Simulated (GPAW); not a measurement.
The O K edge of atom 2 in Li2TiO3 (Immm), with 2 Ti at 1.99 Å, 2 Li at 2.00 Å and 2 Li at 2.22 Å (distorted octahedral, site symmetry mm2), was computed in 2 ways: full core hole (charged cell) and no core hole. Program and functional: GPAW, LDA + U, Gaussian full width 0.9 eV up to 4 eV, rising linearly to 3.5 eV at 25 eV; cells of 6 and 12 atoms (the run without a hole in the smaller).

Each run is counted from its own lowest empty level or Fermi level and scaled to a mean of 1 over its first 20 eV.

```
E (eV)  run 1  run 2
  -2.0   0.00   0.00
  -1.4   0.00   0.00
  -0.8   0.00   0.01
  -0.2   0.07   0.17
   0.4   0.61   0.89
   1.0   1.44   1.30
   1.6   1.32   0.68
   2.2   0.53   0.58
   2.8   0.72   1.58
   3.4   1.70   1.17
   4.0   0.96   0.30
   4.6   0.34   0.21
   5.2   0.18   0.26
   5.8   0.36   0.67
   6.4   0.75   1.16
   7.0   1.03   1.44
   7.6   1.20   1.59
   8.2   1.32   1.67
   8.8   1.32   1.74
   9.4   1.37   1.84
  10.0   1.52   1.82
  10.6   1.49   1.55
  11.2   1.30   1.26
  11.8   1.25   1.20
  12.4   1.39   1.26
  13.0   1.50   1.28
  13.6   1.48   1.24
  14.2   1.39   1.14
  14.8   1.26   0.99
  15.4   1.09   0.82
  16.0   0.92   0.68
  16.6   0.79   0.60
  17.2   0.69   0.54
  17.8   0.60   0.49
  18.4   0.52   0.44
  19.0   0.44   0.38
  19.6   0.37   0.34
  20.2   0.32   0.31
  20.8   0.30   0.30
  21.4   0.29   0.30
  22.0   0.29   0.32
  22.6   0.30   0.35
  23.2   0.31   0.38
  23.8   0.33   0.42
  24.4   0.35   0.46
  25.0   0.37   0.51
  25.6   0.40   0.56
  26.2   0.43   0.62
  26.8   0.47   0.69
  27.4   0.52   0.78
  28.0   0.58   0.88
  28.6   0.65   0.99
  29.2   0.71   1.08
  29.8   0.78   1.18
  30.4   0.85   1.26
  31.0   0.90   1.33
  31.6   0.95   1.37
```

Question: Which run is which?

Run 1: no core hole (area from −2 to 6 eV 4.9, main maxima 1.2 eV (1.55), 3.5 eV (1.71), 10.2 eV (1.54) and 13.2 eV (1.51)). Run 2: full core hole (charged cell) (area from −2 to 6 eV 4.6, main maxima 0.9 eV (1.32), 3.0 eV (1.74), 9.7 eV (1.86) and 12.9 eV (1.28)). With each curve scaled to its own mean, the area from −2 to 6 eV with the hole is 4.6 against 4.9, and the centre of weight from −1 to 20 eV moves by -0.4 eV (first and strongest maxima below 20 eV: 1.2 eV (1.55), 3.5 eV (1.71) and 10.2 eV (1.54) without the hole, 0.9 eV (1.32), 3.0 eV (1.74) and 9.7 eV (1.86) with it); the shape changes all the same, by 30 % r.m.s.

Run times and hardware (GPAW, LDA+U, Li2TiO3, cutoff 500 eV), all on 2 MPI ranks of Arm Neoverse V1, shared host:

| run | atoms | k-mesh | spectrum's k-mesh | empty bands | core hole | wall time |
| --- | --- | --- | --- | --- | --- | --- |
| SCF | 6 | 10×10×10 | – | – | – | 2.4 min |
| core-level spectrum | 6 | 10×10×10 | 9×9×9 | 40 | – | 11 min |
| core-level spectrum | 12 | 4×4×4 | 5×5×5 | 77 | FCH | 5.3 min |

[Banner, clock and machine lines of the logs are left out without a mark of their own.]

[Logs are printed without paths, hosts, clocks, repeated set-up lines and the standing remarks that a program may print on its own settings, such as how far it seeks lower states.]

[Hosts, paths, dates, database ids (printed as entryN), source tags and the programs' standing remarks are cut or masked in the printed files.]

[Lists of maxima count a maximum above −3 eV only where it reaches 4 % of the highest in the window and stands out from its surroundings by 2 % of it (1.5 % where it reaches 55 %); shoulders and weaker maxima are passed over, and of the rest the first, up to two pre-edge ones and the few strongest are named.]
